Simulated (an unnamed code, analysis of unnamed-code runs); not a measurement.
# MgO (Fm-3m):In_Mg, thermodynamic levels from a 64-atom cell

Wanted: the transition levels of a substitutional impurity in MgO (Fm-3m), from a cell of 64 host atoms with 1 Mg taken out and 1 In put in.

Program: the unnamed code. Level of theory: place-levels on PBEsol runs: charge-transition levels and formation energies with image-charge correction and potential alignment at the atomic sites. Results are calculated unless marked as measured.

**What experiment says.**

For MgO, rocksalt (bulk crystal), “Electronic structure of alkaline earth and post-transition metal oxides” (2009, arxiv:0908.1581) quotes earlier work: band gap (literature experimental gap) 7.83 eV [Literature value based on experiment; other listed experimental values range from 7.7 to …].

### 1. The structure

The cell holds 64 atoms: 31 Mg, 32 O and 1 In. Its edges and angles: a = 8.429 Å, b = 8.429 Å, c = 8.429 Å, α = 90.0°, β = 90.0°, γ = 90.0°. It derives from MgO (space group Fm-3m). Nearest the centre at fractional (0.500, 0.500, 0.500): In57 at 0.00 Å, O31 at 2.11 Å, O46 at 2.11 Å, O53 at 2.11 Å, O63 at 2.11 Å, O62 at 2.11 Å, O61 at 2.11 Å, Mg12 at 2.98 Å.

Known beforehand: the electronic dielectric constant, 3.25, and the static one, 10.37, from a response run on this crystal (DFPT, PBEsol) at that run's own cell.

The cell's shortest repeat is 8.4 Å.

### 2. What was run first

Levels follow from differences of total energies between charge states, each relaxed by itself.

Each atom starts 0.05 Å or so off its site in a random direction: a symmetric start keeps its symmetry, and would miss off-centre moves and Jahn–Teller distortions. Forces are taken at the zone centre alone. The cell holds 1 electron more than the neutral one, with a uniform background that keeps it neutral on the whole.

The sampling was tested on the host first: at the k-points planned (1x1x1 Gamma-centred) its energy lies 0.010 eV an atom from the dense-mesh value, under the bound of 0.02 eV set for this test; that bounds the host's error, not the defect's.

One state's input; the others differ in charge, spin, start and seed, and in occupations where the table says so.

qm1.relax_smeared/input.yaml

```yaml
crystal:
  lattice:
    - [8.4288076, 0.0, 0.0]
    - [0.0, 8.4288076, 0.0]
    - [0.0, 0.0, 8.4288076]
  atoms:
    - { symbol: Mg, position: [0.0, 0.0, 0.0] }
    - { symbol: Mg, position: [0.0, 0.25, 0.25] }
[... 5 atom lines left out ...]
    - { symbol: O, position: [0.25, 0.25, 0.25] }
[... 3 atom lines left out ...]
    - { symbol: Mg, position: [0.25, 0.25, 0.5] }
[... 6 atom lines left out ...]
    - { symbol: Mg, position: [0.25, 0.5, 0.25] }
[... 7 atom lines left out ...]
    - { symbol: Mg, position: [0.25, 0.5, 0.75] }
    - { symbol: Mg, position: [0.25, 0.75, 0.5] }
[... 2 atom lines left out ...]
    - { symbol: O, position: [0.25, 0.5, 0.5] }
[... 2 atom lines left out ...]
    - { symbol: Mg, position: [0.5, 0.25, 0.25] }
[... 7 atom lines left out ...]
    - { symbol: Mg, position: [0.5, 0.25, 0.75] }
[... 1 atom line left out ...]
    - { symbol: Mg, position: [0.75, 0.25, 0.5] }
[... 1 atom line left out ...]
    - { symbol: O, position: [0.5, 0.25, 0.5] }
[... 3 atom lines left out ...]
    - { symbol: Mg, position: [0.5, 0.75, 0.25] }
    - { symbol: Mg, position: [0.75, 0.5, 0.25] }
[... 1 atom line left out ...]
    - { symbol: O, position: [0.5, 0.5, 0.25] }
[... 3 atom lines left out ...]
    - { symbol: In, position: [0.5, 0.5, 0.5] }
    - { symbol: Mg, position: [0.5, 0.75, 0.75] }
    - { symbol: Mg, position: [0.75, 0.5, 0.75] }
    - { symbol: Mg, position: [0.75, 0.75, 0.5] }
    - { symbol: O, position: [0.5, 0.5, 0.75] }
    - { symbol: O, position: [0.5, 0.75, 0.5] }
    - { symbol: O, position: [0.75, 0.5, 0.5] }
    - { symbol: O, position: [0.75, 0.75, 0.75] }
  host:
    repeats: [2, 2, 2]
    atoms:
      - { symbol: Mg, position: [0.0, 0.0, 0.0] }
      - { symbol: Mg, position: [0.0, 0.5, 0.5] }
      # ... 6 more atoms of the perfect host
total_charge: -1
basis:
  ecutwfc: 420
  xc_grid: 2
hamiltonian:
  xc: pbesol
kpoints:
  mp_grid: { grid: [1, 1, 1] }
scf:
  occupations: { method: fermi_dirac, width: 0.01 }
  max_iter: 100
output:
  forces: true
  charged_corrections:
    epsilon: 3.25
    static_epsilon: 10.37
    defect_position: [0.5, 0.5, 0.5]
relax:
  f_tol: 0.01
  max_steps: 80
  random_displacement: { amplitude: 0.05, seed: 1089 }
checkpoint:
  write: "../qm1.relax_smeared.run"
  compress: false
  write_wavefunctions: true
  write_every: 100000
```

On the command line:

```bash
dft run input.yaml --threads 4 --pin off --max-ram 14131MiB --backend cpu --events-out ev --progress --plain --runs-dir out
```

The run of this state that the levels use, under PBEsol:

qm1.point/input.yaml

```yaml
crystal:
  checkpoint: "../qm1.relax_smeared.run"
  host: checkpoint
total_charge: -1
basis:
  ecutwfc: 420
  xc_grid: 2
hamiltonian:
  xc: pbesol
kpoints:
  mp_grid: { grid: [1, 1, 1] }
scf:
  occupations: { method: fermi_dirac, width: 0.01 }
  max_iter: 100
output:
  forces: true
  eigenvalues: true
  charged_corrections:
    epsilon: 3.25
    static_epsilon: 10.37
    defect_position: [0.5, 0.5, 0.5]
  eigenstates: { localisation: true }
  populations: true
  band_densities: [{ bands: [v1, v1] }, { bands: [c1, c1] }]
  write_density: true
  write_potential: true
  volumetric_format: npy
  elf: true
checkpoint:
  read: "../qm1.relax_smeared.run"
  write: "../qm1.point.run"
  compress: false
  write_wavefunctions: false
  write_every: 100000
```

Relaxations under PBEsol at the zone centre alone; times on 4 threads of Arm Neoverse V1, shared host:

| charge | moment (μB) | occupations | outcome | steps | largest displacement against the far atoms (Å) | time |
| --- | --- | --- | --- | --- | --- | --- |
| −1 | 0 | fermi-dirac | converged | 6 | 0.15 | 26 s |
| 0 | 1 | fermi-dirac | converged | 5 | 0.08 | 40 s |

Single points under PBEsol at the zone centre alone; times on 4 threads of Arm Neoverse V1, shared host:

| charge | moment (μB) | occupations | outcome | time |
| --- | --- | --- | --- | --- |
| −1 | 0 | fermi-dirac | converged | 7.5 s |
| 0 | 1 | fermi-dirac | converged | 15 s |

Distances (Å) from In57 to the nearest atoms after relaxation with PBEsol:

| charge | moment (μB) | 1. | 2. | 3. | 4. | 5. | 6. |
| --- | --- | --- | --- | --- | --- | --- | --- |
| −1 | 0 | O 2.25 | O 2.25 | O 2.25 | O 2.25 | O 2.25 | O 2.25 |
| 0 | 1 | O 2.19 | O 2.19 | O 2.19 | O 2.19 | O 2.19 | O 2.19 |

### 3. place-levels, PBEsol

A charged cell interacts with its images and the background, and its potential has another zero than the host's. place-levels removes the first by a point-charge model, screened by the static dielectric constant since the ions have relaxed around the charge, and the second by comparing potentials at atoms far from the defect.

The host is a run of the defect-free crystal in the same cutoffs, grids and k-points, so that basis and sampling errors cancel in part in the differences. The host is run in a cell of 8 atoms on a matching mesh. Its band edges are searched through the zone by a band path, so the gap is smaller than, or equal to, that on the mesh. Chemical potentials are energies per atom of Mg (hcp) and In (body-centred tetragonal), run with the same functional and cutoff.

levels.point.yaml

```yaml
host:
  run: host.point.run
states: [qm1.point.run, q0_M1.point.run]
geometry_from:
  qm1.point.run: qm1.relax_smeared.run
  q0_M1.point.run: q0_M1.relax_smeared.run
chemical_potentials:
  Mg:
    energy: -1912.053531
    dataset: "<sha256 of the dataset>"
  In:
    energy: -5525.408991
    dataset: "<sha256 of the dataset>"
epsilon: 3.25
static_epsilon: 10.37
vertical:
  - { from: qm1.point.run, to: qm1.point_neutral.run }
```

On the command line:

```bash
dft place-levels levels.point.yaml -- --threads 4 --pin off --max-ram 14131MiB
```

Numbers of over 12 decimals in the logs are rounded to 6 here.

The program printed:

```text
[... repeated set-up lines and file paths are left out, and long positions are rounded to six places ...]
(0/-1) 4.118 eV above the valence edge, 0.489 eV under the conduction edge
formation energy of charge 0: +5.258 eV with the Fermi level at the valence edge
formation energy of charge -1: +9.376 eV with the Fermi level at the valence edge
vertical -1 to 0: no energy, since no alignment is typed
  the change from vertical[0].from (qm1.point.run) to vertical[0].to (qm1.point_neutral.run): by its spins about the atoms it stands at 0.500 0.500 0.500, with an rms radius of about 3.1 Å (1.8 1.8 1.8 Å across the planes of the cell's vectors); [...]
  edges by pbesol, gap 4.607 eV; the host is sampled to repeats of 8.43 Å
  the defect's cells are sampled to repeats of 8.43 Å, like sampling
  charge 0: +0.000 eV for its dipole among its images, +0.000 omitted
  charge -1: -82823.2249 eV with its correction of -0.169 eV, at epsilon 10.37, aligned at sites: +0.4023 eV, mean over 37 atomic sites at or beyond 4.21 Å from the defect at [0.5000, 0.5000, 0.5000], with +0.000000 for the charge's moments and without [...]
  of states[1] (q0_M1.point.run): its only k-point is the zone centre, where a defect's energies can be off by tenths of an eV or more: see "From the zone centre to a mesh" in the quickstart; stability_check_not_made
  of states[0] (qm1.point.run): it parts from the run at its places by a charge that spreads by about 1.8 Å along one vector (1.5 Å or more is wide), by the spins about the atoms, where the cell does not tell a trapped carrier from a band state. [...]
  of vertical[0].from (qm1.point.run): its only k-point is the zone centre, where a defect's energies can be off by tenths of an eV or more: see "From the zone centre to a mesh" in the quickstart; [...]
  of vertical[0].to (qm1.point_neutral.run): its only k-point is the zone centre, where a defect's energies can be off by tenths of an eV or more: see "From the zone centre to a mesh" in the quickstart
```

The job ended after 0.26 s (4 threads of Arm Neoverse V1, shared host).

Levels between the charges placed, in eV above the valence top:

|  | gap (eV) | (0/−1) |
| --- | --- | --- |
| PBEsol | 4.61 | 4.12 |

Corrections by state:

| charge | moment (μB) | image terms and alignment (eV) | band filling (eV) | ε used | over the lowest of its charge, as the program ranks them, band filling apart (eV) |
| --- | --- | --- | --- | --- | --- |
| 0 | 1.0 | 0.000 | - | - | 0.000 |
| −1 | 0.0 | -0.169 | - | 10.37 | 0.000 |

The charged structures listed were also run neutral, and place-levels reads from each pair, by the potential or the spins, how wide the charge is by which they differ; that can be the carrier of either run.

| charge | rms radius (Å) | spread where it is widest against the cell (Å) | wide from (Å) | reading |
| --- | --- | --- | --- | --- |
| −1 | 3.1 | 1.79 | 1.46 | wide |

The neutral runs of these pairs need not share the spin of the lowest neutral state, and very wide values only mean spread over the cell.

From the program's caveats on the states, each cut to its opening words:

- charge 0 (1 μB), −1: its only k-point is the zone centre, where a defect's energies can be off by tenths of an eV or more
- charge 0 (1 μB): flagged: stability check not made
- charge −1: it parts from the run at its places by a charge that spreads by about 1.8 Å along one vector (1.5 Å or more is wide), by the spins about the atoms, where the [...]
- charge −1: its alignment with the host at atomic sites is doubtful: the mean over the far sites moves by -0.0677 eV from their farther parts to their nearer, more than [...]

The host's formation energy from the elements is -2.768 eV per atom; it sets how far the chemical potentials can move.

Limit set by the element alone; other compounds of these elements are not counted. Chemical potentials from the elements' reference states: Mg 0.00 eV, O -5.54 eV, In 0.00 eV. Formation energy by charge state (Mg-rich; gap 4.61 eV):

| charge | at valence top (eV) | at conduction bottom (eV) | correction included (eV) |
| --- | --- | --- | --- |
| 0 | 5.26 | 5.26 | 0.00 |
| −1 | 9.38 | 4.77 | -0.17 |

(Fermi level (eV), lowest formation energy (eV)): (0.00, 5.26), (0.42, 5.26), (0.84, 5.26), (1.26, 5.26), (1.67, 5.26), (2.09, 5.26), (2.51, 5.26), (2.93, 5.26), (3.35, 5.26), (3.77, 5.26), (4.19, 5.19), (4.61, 4.77)

Limit set by the element alone; other compounds of these elements are not counted. Chemical potentials from the elements' reference states: O 0.00 eV, Mg -5.54 eV, In 0.00 eV. Formation energies (O-rich), with the Fermi level at the valence top and at the conduction bottom (gap 4.61 eV):

| charge | at valence top (eV) | at conduction bottom (eV) | correction included (eV) |
| --- | --- | --- | --- |
| 0 | -0.28 | -0.28 | 0.00 |
| −1 | 3.84 | -0.77 | -0.17 |

```csv
Fermi level (eV),lowest formation energy (eV)
0.00,-0.28
0.42,-0.28
0.84,-0.28
1.26,-0.28
1.67,-0.28
2.09,-0.28
2.51,-0.28
2.93,-0.28
3.35,-0.28
3.77,-0.28
4.19,-0.35
4.61,-0.77
```

### 4. A changed set-up

In this try the input is made faulty on purpose, to show what that does.

A choice is tested by changing it alone.

levels.try0.yaml is levels.point.yaml with these lines changed:

```diff
+defect_position:
+  qm1.point.run: [0.62, 0.62, 0.62]
```

On the command line:

```bash
dft place-levels levels.try0.yaml -- --threads 4 --pin off --max-ram 14131MiB
```

The program printed:

```text
(0/-1) 4.150 eV above the valence edge, 0.457 eV under the conduction edge
formation energy of charge 0: +5.258 eV with the Fermi level at the valence edge
formation energy of charge -1: +9.408 eV with the Fermi level at the valence edge
vertical -1 to 0: no energy, since no alignment is typed
  edges by pbesol, gap 4.607 eV; the host is sampled to repeats of 8.43 Å
[... the lines on each state left out ...]
```

Elapsed: 0.24 s, on 4 threads of Arm Neoverse V1, shared host.

The change: the charge placed away from the defect.

Levels in eV above the valence top; the changed ones are not the defect's:

|  | gap (eV) | (0/−1) |
| --- | --- | --- |
| changed | 4.61 | 4.15 |
| as set up | 4.61 | 4.12 |

The largest shift is 0.03 eV.

### 5. Summary of results

```yaml
gap_of_the_host: 4.61 eV (PBEsol)
level_0_minus_1: 4.12 eV above the valence top
lowest_of_the_charges_placed_just_above_the_valence_top_0p02_ev: 0
lowest_of_the_charges_placed_just_below_the_conduction_bottom_0p02_ev: −1
lowest_formation_energy_at_mid_gap_of_the_charges_run_mg_rich: 5.26 eV
lowest_formation_energy_at_mid_gap_of_the_charges_run_o_rich: -0.28 eV
```

**Reading.** Of the charges placed (−1 and 0), the lowest changes at 4.12 eV (0/−1) above the valence top, in a gap of 4.61 eV. Charges above 0 and below −1 were not placed, so these runs say nothing of levels that involve them. States placed: 0 at 1 μB; −1 at 0 μB. Other spin states or structures, where not listed, weren't placed. In is taken at its element; compounds, which aren't counted here, bound the chemical potentials and would shift these formation energies. The lowest formation energy (O-rich) is negative across the gap, so the defect would form by itself: these chemical potentials lie beyond what competing compounds allow, or the host is unstable against it. The program doubts the alignment of potentials for at least one state, a sign that the cell is small. Keep in mind: sampling at the zone centre alone can move energies of charged and open-shell states by tenths of an eV or more in cells of this size; the images are only 8.4 Å apart; PBEsol makes the gap too small and tends to spread out bound carriers; where a gas molecule sets a chemical potential or the host's formation energy, its binding is uncorrected; spin–orbit coupling, which can matter with heavy atoms, is left out.

Comparison with the measured values:

| quantity | measured | PBEsol |
| --- | --- | --- |
| band gap (least gap of the host) (eV) | 7.83 | 4.61 (-3.22 eV) |

Measured values from arxiv:0908.1581 (2009).

**Verdict.** The band gap is off by -3.22 eV: a clear miss. Local and semilocal functionals usually give gaps below the measured ones. Zero-point and thermal motion shift the measured gap.

[Logs are printed without paths, hosts, clocks, repeated set-up lines and the standing remarks that a program may print on its own settings, such as how far it seeks lower states.]

[Hosts, paths, dates, database ids (printed as entryN), source tags and the programs' standing remarks are cut or masked in the printed files.]

[Where a table of states has a column of steps, it counts the stored structures, which are thinned; the runs took as many ionic steps or more.]

[A defect's name tells the site on which it was built; relaxed atoms can leave that site.]

[For some hosts the program warned that the k-mesh of the response run may be too coarse for force constants and the static dielectric constant; such warnings are not shown here.]
